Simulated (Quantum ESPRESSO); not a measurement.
**LiCl (Fm-3m): functionals and potentials for phonons**

Wanted: the same phonon run on LiCl (Fm-3m) at several levels.

Calculated with Quantum ESPRESSO 7.5; DFT LDA, scalar-relativistic, plane waves, PseudoDojo norm-conserving pseudopotentials.

The database entry behind the starting cell differs from later determinations by our own check (0.1 to 0.3 % short, probably kX units), so it need not match the best structure at ambient conditions.

### 1. The starting structure

Symmetry: Fm-3m, No. 225, cubic system. The conventional cell has a = 5.130 Å, b = 5.130 Å, c = 5.130 Å, α = 90.00°, β = 90.00°, γ = 90.00°. Nearest to Li lie 6 Cl at 2.56 Å. Nearest to Cl lie 6 Li at 2.56 Å. Farther neighbours and most contacts between anions are not listed.

### 2. A probe with smearing

A cheap run with smearing and empty bands tells whether the crystal has a gap, which decides between fixed occupations and smearing later on.

probe.in

```
&CONTROL
  calculation = 'scf'
  prefix      = 'x'
  outdir      = './tmp'
  pseudo_dir  = './pseudo'
  tprnfor     = .true.
  tstress     = .true.
  verbosity   = 'high'
/
&SYSTEM
  ibrav       = 0
  nat         = 2
  ntyp        = 2
  ecutwfc     = 74.0
  occupations = 'smearing'
  smearing    = 'gaussian'
  degauss     = 0.01
/
&ELECTRONS
  conv_thr         = 1.0d-07
  mixing_beta      = 0.7
  electron_maxstep = 100
/
ATOMIC_SPECIES
 Li      6.9400  Li.upf
 Cl     35.4500  Cl.upf
CELL_PARAMETERS angstrom
     0.000000000    2.564770000    2.564770000
     2.564770000    0.000000000    2.564770000
     2.564770000    2.564770000    0.000000000
ATOMIC_POSITIONS crystal
 Li     0.000000000   0.000000000   0.000000000
 Cl     0.500000000   0.500000000   0.500000000
K_POINTS automatic
 6 6 6 0 0 0
```

Command:

```bash
$ OMP_NUM_THREADS=1 mpirun -n 4 pw.x -nk 4 -in probe.in > probe.out
```

The log of the run:

```text
[banners, grids, parts of the stress and lines that vanish by symmetry left out]
Program PWSCF v.7.5
     Message from routine setup:
     using ibrav=0 with symmetry is DISCOURAGED, use correct ibrav instead
[...]
kinetic-energy cutoff     =      74.0000  Ry
     charge density cutoff     =     296.0000  Ry
     scf convergence threshold =      1.0E-07
[...]
Exchange-correlation= SLA  PW   NOGX NOGC
                           (   1   4   0   0   0   0   0)
[...]
48 Sym. Ops., with inversion, found
[...]
(     0          1          0      )
                  (     0          0          1      )
[...]
( -0.0000000  1.0000000  0.0000000 )
                  ( -0.0000000  0.0000000  1.0000000 )
[...]
(     1          0         -1      )
                  (     0          0         -1      )
[...]
(  0.0000000 -1.0000000 -0.0000000 )
[...]
(    -1          1          0      )
                  (     0          1         -1      )
[...]
( -1.0000000  0.0000000 -0.0000000 )
                  ( -0.0000000  1.0000000 -0.0000000 )
[...]
number of k points=    16  Gaussian smearing, width (Ry)=  0.0100
[...]
End of self-consistent calculation
[...]
the Fermi energy is     5.5086 ev
!    total energy              =     -47.30668513 Ry
[...]
convergence has been achieved in   5 iterations
[...]
atom    1 type  1   force =    -0.00000000   -0.00000000    0.00000000
     atom    2 type  2   force =     0.00000000    0.00000000   -0.00000000
[...]
Total force =     0.000000     Total SCF correction =     0.000000
[...]
total   stress  (Ry/bohr**3)                   (kbar)     P=      -32.85
[...]
XML data file, charge density, pseudopotentials, collected wavefunctions

   JOB DONE.
```

It took 4.7 s on 4 MPI ranks of Intel Xeon at 2.50GHz (Skylake/Cascade Lake), shared host; 17 s of CPU time.

Numbers from this step:

```yaml
volume_per_atom: 16.87 Å³
pressure: -3.285 GPa
gap_on_the_k_mesh: 5.988 eV
```

A gap of 6.0 eV opens on this mesh, so the crystal is taken as an insulator; the start stands at -3.3 GPa.

### 3. Relaxation

The relaxation runs at a cutoff a fifth above that of the response, since stress converges more slowly with the basis than frequencies do. Forces and stress are brought to rest with tight thresholds.

relax.in

```
&CONTROL
  calculation   = 'vc-relax'
  prefix        = 'x'
  outdir        = './tmp'
  pseudo_dir    = './pseudo'
  tprnfor       = .true.
  tstress       = .true.
  forc_conv_thr = 2.0d-05
  etot_conv_thr = 1.0d-07
  nstep         = 40
/
&SYSTEM
  ibrav       = 0
  nat         = 2
  ntyp        = 2
  ecutwfc     = 89
  occupations = 'fixed'
  nbnd        = 7
/
&ELECTRONS
  conv_thr         = 1.0d-11
  mixing_beta      = 0.7
  electron_maxstep = 100
/
&IONS
/
&CELL
  press_conv_thr = 0.2
/
ATOMIC_SPECIES
 Li      6.9400  Li.upf
 Cl     35.4500  Cl.upf
CELL_PARAMETERS angstrom
     0.000000000    2.564770000    2.564770000
     2.564770000    0.000000000    2.564770000
     2.564770000    2.564770000    0.000000000
ATOMIC_POSITIONS crystal
 Li     0.000000000   0.000000000   0.000000000
 Cl     0.500000000   0.500000000   0.500000000
K_POINTS automatic
 6 6 6 0 0 0
```

Command:

```bash
$ OMP_NUM_THREADS=1 mpirun -n 4 pw.x -nk 4 -in relax.in > relax.out
```

The log of the run:

```text
[banners, grids, parts of the stress and lines that vanish by symmetry left out]
[banner, memory and clock lines left out]
Program PWSCF v.7.5

[...]
kinetic-energy cutoff     =      89.0000  Ry
     charge density cutoff     =     356.0000  Ry
     scf convergence threshold =      1.0E-11
[...]
energy convergence thresh.=      1.0E-07
     force convergence thresh. =      2.0E-05
     press convergence thresh. =      2.0E-01
     Exchange-correlation= SLA  PW   NOGX NOGC
                           (   1   4   0   0   0   0   0)
[...]
48 Sym. Ops., with inversion, found
[...]
number of k points=    16
[...]
End of self-consistent calculation
[...]
highest occupied, lowest unoccupied level (ev):     1.4564    7.4450
!    total energy              =     -47.30669769 Ry
[...]
convergence has been achieved in   8 iterations
[...]
atom    1 type  1   force =     0.00000000    0.00000000    0.00000000
     atom    2 type  2   force =     0.00000000    0.00000000   -0.00000000
     Total force =     0.000000     Total SCF correction =     0.000000
[...]
total   stress  (Ry/bohr**3)                   (kbar)     P=      -32.37
[...]
number of bfgs steps    =   0
[...]
CELL_PARAMETERS (angstrom)
[...]
ATOMIC_POSITIONS (crystal)
Li               0.0000000000        0.0000000000        0.0000000000
Cl               0.5000000000        0.5000000000        0.5000000000
[...]
New effective cutoffs (rho, wfc):  358.54   89.97
[...]
End of self-consistent calculation
[...]
highest occupied, lowest unoccupied level (ev):     1.6004    7.6853
!    total energy              =     -47.30746443 Ry
[...]
convergence has been achieved in   5 iterations
[...]
atom    1 type  1   force =    -0.00000000   -0.00000000   -0.00000000
     atom    2 type  2   force =    -0.00000000    0.00000000   -0.00000000
     Total force =     0.000000     Total SCF correction =     0.000000
[...]
total   stress  (Ry/bohr**3)                   (kbar)     P=      -27.90
[...]
number of bfgs steps    =   1
[...]
WARNING: bfgs curvature condition failed, Theta= 0.939
[...]
CELL_PARAMETERS (angstrom)
[...]
ATOMIC_POSITIONS (crystal)
Li              -0.0000000000       -0.0000000000       -0.0000000000
Cl               0.5000000000        0.5000000000        0.5000000000
[...]
New effective cutoffs (rho, wfc):  364.57   91.48
[...]
End of self-consistent calculation
[...]
highest occupied, lowest unoccupied level (ev):     1.8236    8.0586
!    total energy              =     -47.30837629 Ry
[...]
convergence has been achieved in   7 iterations
[...]
atom    1 type  1   force =    -0.00000000    0.00000000    0.00000000
     atom    2 type  2   force =     0.00000000   -0.00000000   -0.00000000
     Total force =     0.000000     Total SCF correction =     0.000000
[...]
total   stress  (Ry/bohr**3)                   (kbar)     P=      -20.43
[...]
number of bfgs steps    =   2
[...]
CELL_PARAMETERS (angstrom)
[...]
ATOMIC_POSITIONS (crystal)
[...]
New effective cutoffs (rho, wfc):  373.89   93.82
[...]
End of self-consistent calculation
[...]
Total force =     0.000000     Total SCF correction =     0.000000
[...]
total   stress  (Ry/bohr**3)                   (kbar)     P=       -7.31
[...]
number of bfgs steps    =   3
[...]
CELL_PARAMETERS (angstrom)
[...]
ATOMIC_POSITIONS (crystal)
[...]
New effective cutoffs (rho, wfc):  379.04   95.11
[...]
End of self-consistent calculation
[...]
highest occupied, lowest unoccupied level (ev):     2.3723    8.8669
!    total energy              =     -47.30925219 Ry
[...]
convergence has been achieved in   7 iterations
[...]
atom    1 type  1   force =     0.00000000    0.00000000    0.00000000
     atom    2 type  2   force =     0.00000000    0.00000000    0.00000000
     Total force =     0.000000     Total SCF correction =     0.000000
[...]
total   stress  (Ry/bohr**3)                   (kbar)     P=        0.78
[...]
number of bfgs steps    =   4
[...]
CELL_PARAMETERS (angstrom)
[...]
ATOMIC_POSITIONS (crystal)
[...]
New effective cutoffs (rho, wfc):  378.55   94.99
[...]
End of self-consistent calculation
[...]
highest occupied, lowest unoccupied level (ev):     2.3533    8.8461
!    total energy              =     -47.30925322 Ry
[...]
convergence has been achieved in   5 iterations
[...]
atom    1 type  1   force =     0.00000000   -0.00000000   -0.00000000
     atom    2 type  2   force =    -0.00000000    0.00000000   -0.00000000
     Total force =     0.000000     Total SCF correction =     0.000000
[...]
total   stress  (Ry/bohr**3)                   (kbar)     P=       -0.02
[...]
number of bfgs steps    =   5
[...]
small trust_radius: resetting bfgs history
[...]
CELL_PARAMETERS (angstrom)
[...]
ATOMIC_POSITIONS (crystal)
[...]
New effective cutoffs (rho, wfc):  378.55   94.99
[...]
End of self-consistent calculation
[...]
highest occupied, lowest unoccupied level (ev):     2.3534    8.8462
!    total energy              =     -47.30925322 Ry
[...]
convergence has been achieved in   3 iterations
[...]
atom    1 type  1   force =     0.00000000    0.00000000    0.00000000
     atom    2 type  2   force =     0.00000000    0.00000000    0.00000000
     Total force =     0.000000     Total SCF correction =     0.000000
[...]
total   stress  (Ry/bohr**3)                   (kbar)     P=       -0.02
[...]
bfgs converged in   7 scf cycles and   6 bfgs steps
[...]
End of BFGS Geometry Optimization
     Final enthalpy           =     -47.3092532190 Ry
     File ./tmp/x.bfgs deleted, as requested
[...]
CELL_PARAMETERS (angstrom)
[...]
ATOMIC_POSITIONS (crystal)
Li              -0.0000000000        0.0000000000       -0.0000000000
Cl               0.5000000000        0.5000000000        0.5000000000
[...]
Final scf calculation at the relaxed structure.
[...]
kinetic-energy cutoff     =      89.0000  Ry
     charge density cutoff     =     356.0000  Ry
     scf convergence threshold =      1.0E-13
[...]
press convergence thresh. =      2.0E-01
     Exchange-correlation= SLA  PW   NOGX NOGC
                           (   1   4   0   0   0   0   0)
[...]
48 Sym. Ops., with inversion, found
[...]
number of k points=    16
[...]
End of self-consistent calculation
[...]
highest occupied, lowest unoccupied level (ev):     2.3534    8.8462
!    total energy              =     -47.30925014 Ry
[...]
convergence has been achieved in  10 iterations
[...]
atom    1 type  1   force =     0.00000000   -0.00000000   -0.00000000
     atom    2 type  2   force =     0.00000000    0.00000000    0.00000000
     Total force =     0.000000     Total SCF correction =     0.000000
[...]
total   stress  (Ry/bohr**3)                   (kbar)     P=       -0.03
[...]
XML data file, charge density, pseudopotentials, collected wavefunctions
```

It took 35 s on 4 MPI ranks; 2.3 min of CPU time.

The steps of the relaxation:

| step | energy less that of the first step (eV) | largest force (eV/Å) | pressure (GPa) | volume (Å³) |
| --- | --- | --- | --- | --- |
| 1 | 0.0000 | 0.0000 | -3.24 | 33.74 |
| 2 | -0.0104 | 0.0000 | -2.79 | 33.19 |
| 3 | -0.0228 | 0.0000 | -2.04 | 32.37 |
| 4 | -0.0334 | 0.0000 | -0.73 | 31.17 |
| 5 | -0.0348 | 0.0000 | 0.08 | 30.53 |
| 6 | -0.0348 | 0.0000 | 0.00 | 30.59 |
| 7 | -0.0348 | 0.0000 | 0.00 | 30.59 |
| 8 | -0.0347 | 0.0000 | 0.00 | 30.59 |

| conventional cell, symmetrised | before | after | change |
| --- | --- | --- | --- |
| a (Å) | 5.130 | 4.965 | -3.2 % |
| b (Å) | 5.130 | 4.965 | -3.2 % |
| c (Å) | 5.130 | 4.965 | -3.2 % |
| volume (Å³/atom) | 16.87 | 15.30 | -9.3 % |

The relaxed structure:

```xyz
2
Lattice="0.0000 2.4823 2.4823 2.4823 0.0000 2.4823 2.4823 2.4823 0.0000" Properties=species:S:1:pos:R:3 pbc="T T T"
Li    0.0000    0.0000    0.0000
Cl    2.4823    2.4823    2.4823
```

The last row of the table of steps is pw.x's closing run on a basis chosen anew for the final cell, so its energy can jump.

Numbers from this step:

```
volume per atom   : 15.30 Å³
pressure          : -0.003000 GPa
gap on the k-mesh : 6.493 eV
```

The volume changes by -9.3 % from the cell with which this run began.

### 4. Self-consistent run for the response

Perturbation theory inherits every error of the wavefunctions, so the threshold is set near the limit of the arithmetic. With a gap, occupations are fixed, which also allows the response to an electric field.

scf.in

```
&CONTROL
  calculation = 'scf'
  prefix      = 'x'
  outdir      = './tmp'
  pseudo_dir  = './pseudo'
  tprnfor     = .true.
  tstress     = .true.
/
&SYSTEM
  ibrav       = 0
  nat         = 2
  ntyp        = 2
  ecutwfc     = 74.0
  occupations = 'fixed'
  nbnd        = 7
/
&ELECTRONS
  conv_thr         = 1.0d-12
  mixing_beta      = 0.7
  electron_maxstep = 100
/
ATOMIC_SPECIES
 Li      6.9400  Li.upf
 Cl     35.4500  Cl.upf
CELL_PARAMETERS angstrom
     0.000000000    2.482321877    2.482321877
     2.482321877    0.000000000    2.482321877
     2.482321877    2.482321877    0.000000000
ATOMIC_POSITIONS crystal
 Li     0.000000000   0.000000000   0.000000000
 Cl     0.500000000   0.500000000   0.500000000
K_POINTS automatic
 6 6 6 0 0 0
```

Command:

```bash
$ OMP_NUM_THREADS=1 mpirun -n 4 pw.x -nk 4 -in scf.in > scf.out
```

The log of the run:

```text
[banners, grids, parts of the stress and lines that vanish by symmetry left out]
[banner, memory and clock lines left out]
Program PWSCF v.7.5

[...]
kinetic-energy cutoff     =      74.0000  Ry
     charge density cutoff     =     296.0000  Ry
     scf convergence threshold =      1.0E-12
[...]
Exchange-correlation= SLA  PW   NOGX NOGC
                           (   1   4   0   0   0   0   0)
[...]
48 Sym. Ops., with inversion, found
[...]
number of k points=    16
[...]
End of self-consistent calculation
[...]
highest occupied, lowest unoccupied level (ev):     2.3534    8.8463
!    total energy              =     -47.30923759 Ry
[...]
convergence has been achieved in   9 iterations
[...]
atom    1 type  1   force =    -0.00000000   -0.00000000    0.00000000
     atom    2 type  2   force =     0.00000000    0.00000000   -0.00000000
     Total force =     0.000000     Total SCF correction =     0.000000
[...]
total   stress  (Ry/bohr**3)                   (kbar)     P=       -0.13
[...]
XML data file, charge density, pseudopotentials, collected wavefunctions
```

It took 5.4 s on 4 MPI ranks.

Numbers from this step:

```
pressure : -0.01300 GPa
```

The cell stands at -0.013 GPa, close enough for phonons.

(Continued in part 2 of 4.)

[Host names and launcher messages were left out of these logs when they were recorded.]

[Logs are printed without paths, hosts, clocks, repeated set-up lines and the standing remarks that a program may print on its own settings, such as how far it seeks lower states.]

[Hosts, paths, dates, database ids (printed as entryN), source tags and the programs' standing remarks are cut or masked in the printed files.]
